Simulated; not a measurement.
# Bi (R-3m, 2 atoms in the cell) under biaxial strain in the (0001) plane, that of a and b

Aim: how do the optical modes of Bi (R-3m, 2 atoms in the cell) shift and split under this strain?

Calculated with an electronic-structure code; DFT PBEsol, scalar-relativistic, plane waves, PAW; PAW set soft_1.

Report form: the programs' logs are mostly left out.

The database entry behind the starting cell lists a temperature near 78 K, so it need not match the best structure at ambient conditions.

## Step 1: Starting point

It takes space group R-3m (No. 166, trigonal). The conventional cell has a = 4.535 Å, b = 4.535 Å, c = 11.814 Å, α = 90.00°, β = 90.00°, γ = 120.00°. Bi has 3 Bi at 3.06 Å nearest.

## Step 2: Relaxation

Harmonic phonons are second derivatives at a point where the forces vanish, and they are wanted at zero stress, so atoms and cell are relaxed first.

input.yaml

```yaml
crystal:
  lattice:
    - [2.2675, 1.3091417354, 3.938]
    - [-2.2675, 1.3091417354, 3.938]
    - [0.0, -2.6182834708, 3.938]
  atoms:
    - { symbol: Bi, position: [0.234, 0.234, 0.234] }
    - { symbol: Bi, position: [0.766, 0.766, 0.766] }
kpoints:
  mp_grid: { grid: [12, 12, 12] }
hamiltonian:
  xc: pbesol
  pseudopotentials: { kind: paw, paw: { folder: soft_1 }, xc_functional: pbe }
scf:
  occupations: { method: gaussian, width: 0.1 }
output:
  forces: true
  stress: true
  eigenvalues: true
relax:
  adjacent_minimum: "off"
  f_tol: 0.005
  max_steps: 80
  cell: { stress_tol: 0.05 }
```

On the command line:

```sh
$ dft run input.yaml --threads 4 --pin off --max-ram 10240MiB --backend cpu --events-out ev --progress --plain --runs-dir out
```

The job ended after 19 s (4 threads of Arm Neoverse V1, shared host; peak memory 0.51 GiB).

Step by step:

| step | energy less that of the first step (eV) | largest force component (eV/Å) | pressure (GPa) | volume (Å³) |
| --- | --- | --- | --- | --- |
| 1 | 0.0000 | 0.1576 | -0.22 | 70.14 |
| 2 | -0.0042 | 0.0404 | -0.25 | 69.39 |
| 3 | -0.0053 | 0.0106 | 0.05 | 68.99 |
| 4 | -0.0057 | 0.0146 | 0.02 | 68.94 |
| 5 | -0.0058 | 0.0015 | 0.00 | 68.89 |
| 6* | -0.0057 | 0.0015 | 0.00 | 68.89 |

Relaxation steps marked * repeat the geometry before them on a plane-wave basis chosen anew for their cell, so energy and pressure can jump there.

The run keeps the 12 symmetry operations that it works with, so distortions that break them were not tested.

```
conventional cell, symmetrised  before   after  change
                         a (Å)   4.535   4.525  -0.2 %
                         b (Å)   4.535   4.525  -0.2 %
                         c (Å)  11.814  11.654  -1.4 %
              volume (Å³/atom)   35.07   34.44  -1.8 %
```

The atoms that moved most (Å, as changes of fractional coordinates times the final cell):

```
atom     dx     dy      dz  length
 Bi1  0.000  0.000   0.032   0.032
 Bi2  0.000  0.000  -0.032   0.032
```

Final coordinates:

```
Bi
1.0
     2.26252    1.30627    3.88467
    -2.26252    1.30627    3.88467
     0.00000   -2.61254    3.88467
Bi
2
Direct
  0.23672 0.23672 0.23672
  0.76328 0.76328 0.76328
```

This step gave:

- pressure: -0.001177 GPa
- volume per atom: 34.44 Å³
- gap on the k-mesh: 0 eV

In this step the volume went from 35.07 to 34.44 Å³/atom.

## Step 3: Tight relaxation

Phonons need small forces and stress, so the relaxation is finished with tight tolerances on 12×12×12 k points.

input.yaml, the sections that differ from step 2:

```yaml
crystal:
  lattice:
    - [2.2625239534, 1.3062688136, 3.8846650256]
    - [-2.2625239534, 1.3062688136, 3.8846650256]
    - [0.0, -2.6125376271, 3.8846650256]
  atoms:
    - { symbol: Bi, position: [0.2367176603, 0.2367176603, 0.2367176603] }
    - { symbol: Bi, position: [0.7632823397, 0.7632823397, 0.7632823397] }
scf:
  occupations: { method: methfessel_paxton, width: 0.2 }
relax:
  adjacent_minimum: "off"
  f_tol: 0.001
  max_steps: 60
  cell: { stress_tol: 0.01 }
# kpoints, hamiltonian, output: as in step 2
```

Elapsed: 13 s, on 4 threads; peak memory 0.51 GiB; 50 s of CPU time.

Little changed from the start: no atom moved by 0.005 Å and no cell edge by 0.1 %.

Numbers from this step:

```
pressure : 3.46e-4 GPa
```

The largest force component left is 0.012 meV/Å and the pressure is 0.000 GPa, within the tolerances set. The cell now holds 34.44 Å³/atom.

## Step 4: Modes at rest

Phonons follow from the second derivative of the energy, found here by linear response.

The modes at rest are the reference of the series.

input.yaml, the sections that differ from step 3:

```yaml
crystal:
  lattice:
    - [2.2627711995, 1.3064115611, 3.8839076286]
    - [-2.2627711995, 1.3064115611, 3.8839076286]
    - [0.0, -2.6128231222, 3.8839076286]
  atoms:
    - { symbol: Bi, position: [0.2366793767, 0.2366793767, 0.2366793767] }
    - { symbol: Bi, position: [0.7633206233, 0.7633206233, 0.7633206233] }
output:
  eigenvalues: true
phonons:
  method: dfpt
# kpoints, hamiltonian, scf: as in step 3
# relax: removed
```

The job ended after 43 s (4 threads; peak memory 1.8 GiB; 2.7 min of CPU time).

This step gave:

- sum-rule residual before enforcement: 2.07e-5 eV/Å²
- point group: -3m
- highest optical mode at the zone centre (no LO-TO term): 99.19 cm⁻¹
- lowest optical zone-centre mode: 65.25 cm⁻¹

Patterns of degenerate modes are one choice out of their space. Modes at Γ:

```
mode  frequency (cm⁻¹)  symmetry
   1               0.0  acoustic
   2               0.0  acoustic
   3               0.0  acoustic
   4              65.2        Eg
   5              65.2        Eg
   6              99.2       A1g
```

Displacements in mode 5 (65.2 cm⁻¹), the largest set to 1:
```
Bi1  0.00  1.00  0.00
Bi2  0.00 -1.00  0.00
```

Displacements in mode 6 (99.2 cm⁻¹), the largest set to 1:
```
Bi1  0.00  0.00 -1.00
Bi2  0.00  0.00  1.00
```

Before it was imposed, the acoustic sum rule was missed by 2.1e-5 eV/Å². Small misses are needed for a sound result but don't prove that mesh and cutoff are converged. The lowest optical mode is real, 65.2 cm⁻¹.

## Step 5: A member of the series: biaxial strain of +4 % in the (0001) plane, that of a and b

The cell takes a biaxial strain of +4 % in the (0001) plane, that of a and b. The strained lengths are held, while the rest of the cell and the atoms relax.

input.yaml, the sections that differ from step 4:

```yaml
crystal:
  lattice:
    - [2.3532820475, 1.3586680236, 3.7441388867]
    - [-2.3532820475, 1.3586680236, 3.7441388867]
    - [0.0, -2.7173360472, 3.7441388868]
  atoms:
    - { symbol: Bi, position: [0.2369449983, 0.2369449983, 0.2369449983] }
    - { symbol: Bi, position: [0.7630550017, 0.7630550017, 0.7630550017] }
  conventional_axes: [[1, -1, 0], [0, 1, -1], [1, 1, 1]]
output:
  forces: true
  stress: true
  eigenvalues: true
relax:
  adjacent_minimum: "off"
  f_tol: 0.001
  max_steps: 60
  cell: { stress_tol: 0.01, fix: [a, b, gamma] }
# kpoints, hamiltonian, scf: as in step 4
# phonons: removed
```

Run time: 21 s. Hardware: 4 threads; peak memory 0.52 GiB.

The steps of the relaxation:

```csv
step,energy less that of the first step (eV),largest force component (eV/Å),pressure (GPa),volume (Å³)
1,0.0000,0.0435,-2.24,71.83
2,-0.0014,0.0522,-1.72,71.04
3,-0.0017,0.0200,-1.82,71.12
4,-0.0019,0.0068,-1.78,70.93
5,-0.0019,0.0002,-1.77,70.89
6*,-0.0018,0.0002,-1.77,70.89
```

Relaxation steps marked * repeat the geometry before them on a plane-wave basis chosen anew for their cell, so energy and pressure can jump there.

Forces are held to the 12 operations that the run works with; a distortion that breaks them can't arise in this run.

| conventional cell, symmetrised | before | after | change |
| --- | --- | --- | --- |
| a (Å) | 4.707 | 4.707 | +0.0 % |
| b (Å) | 4.707 | 4.707 | +0.0 % |
| c (Å) | 11.232 | 11.086 | -1.3 % |
| volume (Å³/atom) | 35.91 | 35.45 | -1.3 % |

The relaxed structure:

```
Bi
1.0
     2.35328    1.35867    3.69532
    -2.35328    1.35867    3.69532
     0.00000   -2.71734    3.69532
Bi
2
Direct
  0.23713 0.23713 0.23713
  0.76287 0.76287 0.76287
```

This step gave:

```yaml
pressure: -1.774 GPa
volume_per_atom: 35.45 Å³
```

The largest force component left is 0.15 meV/Å.

## Step 6: Modes of this member: biaxial strain of +4 % in the (0001) plane, that of a and b

The zone-centre modes follow for biaxial strain of +4 % in the (0001) plane, that of a and b.

input.yaml, the sections that differ from step 5:

```yaml
crystal:
  lattice:
    - [2.3532820475, 1.3586680236, 3.6953198036]
    - [-2.3532820475, 1.3586680236, 3.6953198036]
    - [0.0, -2.7173360472, 3.6953198037]
  atoms:
    - { symbol: Bi, position: [0.2371296453, 0.2371296453, 0.2371296453] }
    - { symbol: Bi, position: [0.7628703547, 0.7628703547, 0.7628703547] }
output:
  eigenvalues: true
phonons:
  method: dfpt
# kpoints, hamiltonian, scf: as in step 5
# relax: removed
```

Wall time 46 s (4 threads); peak memory 1.8 GiB; 2.8 min of CPU time.

Numbers from this step:

```yaml
sum_rule_residual_before_enforcement: 3.26e-5 eV/Å²
highest_optical_mode_at_the_zone_centre_no_lo_to_term: 86.11 cm⁻¹
lowest_optical_zone_centre_mode: 23.98 cm⁻¹
```

Patterns of degenerate modes are one choice out of their space. Modes at Γ:

```csv
mode,frequency (cm⁻¹),symmetry
1,0.0,acoustic
2,0.0,acoustic
3,0.0,acoustic
4,24.0,Eg
5,24.0,Eg
6,86.1,A1g
```

Displacements in mode 5 (24.0 cm⁻¹), the largest set to 1:
```
Bi1  0.00  1.00  0.00
Bi2  0.00 -1.00  0.00
```

Displacements in mode 6 (86.1 cm⁻¹), the largest set to 1:
```
Bi1  0.00  0.00  1.00
Bi2  0.00  0.00 -1.00
```

The lowest optical mode is real, 24.0 cm⁻¹, and the highest lies at 86.1 cm⁻¹.

Between step 4 and this run (strain 4 %) the value for the highest optical mode at the zone centre (no LO-TO term) moves from 99.2 cm⁻¹ to 86.1 cm⁻¹ (-13 %).

## Step 7: Relaxation of a member: biaxial strain of -4 % in the (0001) plane, that of a and b

The cell takes a biaxial strain of -4 % in the (0001) plane, that of a and b. The strained lengths are held, while the rest of the cell and the atoms relax.

input.yaml, the sections that differ from step 6:

```yaml
crystal:
  lattice:
    - [2.1722603515, 1.2541550987, 4.0400292894]
    - [-2.1722603515, 1.2541550987, 4.0400292894]
    - [0.0, -2.5083101974, 4.0400292894]
  atoms:
    - { symbol: Bi, position: [0.2366546644, 0.2366546644, 0.2366546644] }
    - { symbol: Bi, position: [0.7633453356, 0.7633453356, 0.7633453356] }
  conventional_axes: [[1, -1, 0], [0, 1, -1], [1, 1, 1]]
output:
  forces: true
  stress: true
  eigenvalues: true
relax:
  adjacent_minimum: "off"
  f_tol: 0.001
  max_steps: 60
  cell: { stress_tol: 0.01, fix: [a, b, gamma] }
# kpoints, hamiltonian, scf: as in step 6
# phonons: removed
```

Elapsed: 23 s, on 4 threads; peak memory 0.52 GiB; 78 s of CPU time.

Step by step:

```
step  energy less that of the first step (eV)  largest force component (eV/Å)  pressure (GPa)  volume (Å³)
   1                                   0.0000                          0.1073            2.61        66.04
   2                                  -0.0024                          0.0787            1.31        67.03
   3                                  -0.0034                          0.0184            1.70        66.79
   4                                  -0.0034                          0.0153            1.65        66.90
   5                                  -0.0035                          0.0008            1.66        67.00
  6*                                  -0.0036                          0.0008            1.66        67.00
```

Relaxation steps marked * repeat the geometry before them on a plane-wave basis chosen anew for their cell, so energy and pressure can jump there.

The run keeps the 12 symmetry operations that it works with, so distortions that break them were not tested.

| conventional cell, symmetrised | before | after | change |
| --- | --- | --- | --- |
| a (Å) | 4.345 | 4.345 | +0.0 % |
| b (Å) | 4.345 | 4.345 | +0.0 % |
| c (Å) | 12.120 | 12.296 | +1.5 % |
| volume (Å³/atom) | 33.02 | 33.50 | +1.5 % |

The relaxed structure:

```xyz
2
Lattice="2.1723 1.2542 4.0987 -2.1723 1.2542 4.0987 0.0000 -2.5083 4.0987" Properties=species:S:1:pos:R:3 pbc="T T T"
Bi    0.0000    0.0000    2.9134
Bi    0.0000    0.0000    9.3826
```

Numbers from this step:

```yaml
pressure: 1.660 GPa
volume_per_atom: 33.50 Å³
```

The largest force component left is 0.77 meV/Å.

## Step 8: Modes of this member: biaxial strain of -4 % in the (0001) plane, that of a and b

The zone-centre modes follow for biaxial strain of -4 % in the (0001) plane, that of a and b.

input.yaml, the sections that differ from step 7:

```yaml
crystal:
  lattice:
    - [2.1722603515, 1.2541550987, 4.0986797041]
    - [-2.1722603515, 1.2541550987, 4.0986797041]
    - [0.0, -2.5083101974, 4.0986797041]
  atoms:
    - { symbol: Bi, position: [0.2369372973, 0.2369372973, 0.2369372973] }
    - { symbol: Bi, position: [0.7630627027, 0.7630627027, 0.7630627027] }
output:
  eigenvalues: true
phonons:
  method: dfpt
# kpoints, hamiltonian, scf: as in step 7
# relax: removed
```

Run time: 50 s. Hardware: 4 threads; peak memory 1.8 GiB; 3.1 min of CPU time.

Numbers from this step:

```
sum-rule residual before enforcement                    : 1.47e-5 eV/Å²
highest optical mode at the zone centre (no LO-TO term) : 92.57 cm⁻¹
lowest optical zone-centre mode                         : 79.26 cm⁻¹
```

Patterns of degenerate modes are one choice out of their space. Modes at Γ:

| mode | frequency (cm⁻¹) | symmetry |
| --- | --- | --- |
| 1 | 0.0 | acoustic |
| 2 | 0.0 | acoustic |
| 3 | 0.0 | acoustic |
| 4 | 79.3 | Eg |
| 5 | 79.3 | Eg |
| 6 | 92.6 | A1g |

Displacements in mode 4 (79.3 cm⁻¹), the largest set to 1:
```
Bi1  0.00 -1.00  0.00
Bi2  0.00  1.00  0.00
```

Displacements in mode 6 (92.6 cm⁻¹), the largest set to 1:
```
Bi1  0.00  0.00 -1.00
Bi2  0.00  0.00  1.00
```

The lowest optical mode is real, 79.3 cm⁻¹, and the highest lies at 92.6 cm⁻¹.

For the highest optical mode at the zone centre (no LO-TO term), step 4 gave 99.2 cm⁻¹; this run, with strain -4 %, gives 92.6 cm⁻¹ (-7 %).

## Step 9: The series together

The members are set side by side, also those not shown above.

Stress is positive in compression; energies are extrapolated to zero smearing, and E0 is that at rest; the edges not held and the atoms are relaxed in each cell; all runs use 12×12×12 k points and Methfessel-Paxton smearing of 0.2 eV. State of the crystal along the series:

| strain (%) | in-plane stress (GPa) | free strain along c (%) | E - E0 (meV/atom) |
| --- | --- | --- | --- |
| -4 | 2.486 | 5.53 | 24.32 |
| -3 | 2.073 | 4.02 | 14.32 |
| -2 | 1.486 | 2.589 | 6.5 |
| -1 | 0.7566 | 1.246 | 1.633 |
| 0 | 3.51e-4 | 0 | 0 |
| 1 | -0.7307 | -1.21 | 1.543 |
| 2 | -1.426 | -2.398 | 6.107 |
| 3 | -2.075 | -3.599 | 13.52 |
| 4 | -2.659 | -4.856 | 23.61 |

Optical modes are counted from below at rest and tracked from member to member by their patterns, and modes that stay within 0.3 cm⁻¹ of each other stand once; labels, where given, are those at rest; the edges not held and the atoms are relaxed in each cell; all runs use 12×12×12 k points and Methfessel-Paxton smearing of 0.2 eV. Optical modes along the series:

```csv
strain (%),optical mode 1 Eg (cm⁻¹),optical mode 2 A1g (cm⁻¹)
-4,79.26,92.57
-3,77.66,95.43
-2,75.68,100.6
-1,71.11,101.7
0,65.25,99.19
1,58.48,96.28
2,50.66,93.32
3,41.03,90.12
4,23.98,86.11
```

Value and slope at zero strain of a cubic (a lower polynomial where under five rows exist) through the rows within 2 % of rest. Slopes at rest:

```
              mode  frequency (cm⁻¹)  shift per percent of strain (cm⁻¹)  shift per GPa of compressive stress (cm⁻¹)
 optical mode 1 Eg              65.3                               -6.33                                        8.46
optical mode 2 A1g              99.4                               -3.01                                        4.02
```

## Step 10: Results

| Property | Result |
| --- | --- |
| members | 9 |
| highest optical mode at the zone centre (no LO-TO term), at rest | 99.19 cm⁻¹ |
| biaxial modulus in the (0001) plane, that of a and b | 74.9 GPa |
| optical mode 1 Eg, shift per percent | -6.33 cm⁻¹ |
| optical mode 2 A1g, shift per percent | -3.01 cm⁻¹ |

The stress changes by 0.75 GPa for each percent, a biaxial modulus of 75 GPa in the (0001) plane, that of a and b. For each percent the free edge responds with -1.22 %. Within 2 % of rest optical mode 2 A1g bends away from a straight line, so a single slope holds only near rest. The fastest shift in the table of slopes is -6.3 cm⁻¹ for each percent (optical mode 1 Eg), or 8.5 cm⁻¹ for each GPa of compressive stress. For small strain, the measured shift of a line that Raman or infrared light can see, divided by its slope, estimates the stress, if the state of stress is of this kind. These are harmonic frequencies at zero temperature: anharmonic shifts, linewidths and thermal expansion are left out. Spin-orbit coupling is left out, which can matter for the heavy elements here. With no gap, or one that is small against the smearing, the frequencies hang on the k mesh and the smearing, most of all near Kohn anomalies. The PAW files were made for PBE; the program adapts parts of them to the functional of the run, but their partial waves stay those of PBE, an approximation that was not tested in this session. Only the zone centre was solved, so an instability at another wavevector cannot show here.

[Logs are printed without paths, hosts, clocks, repeated set-up lines and the standing remarks that a program may print on its own settings, such as how far it seeks lower states.]

[Hosts, paths, dates, database ids (printed as entryN), source tags and the programs' standing remarks are cut or masked in the printed files.]
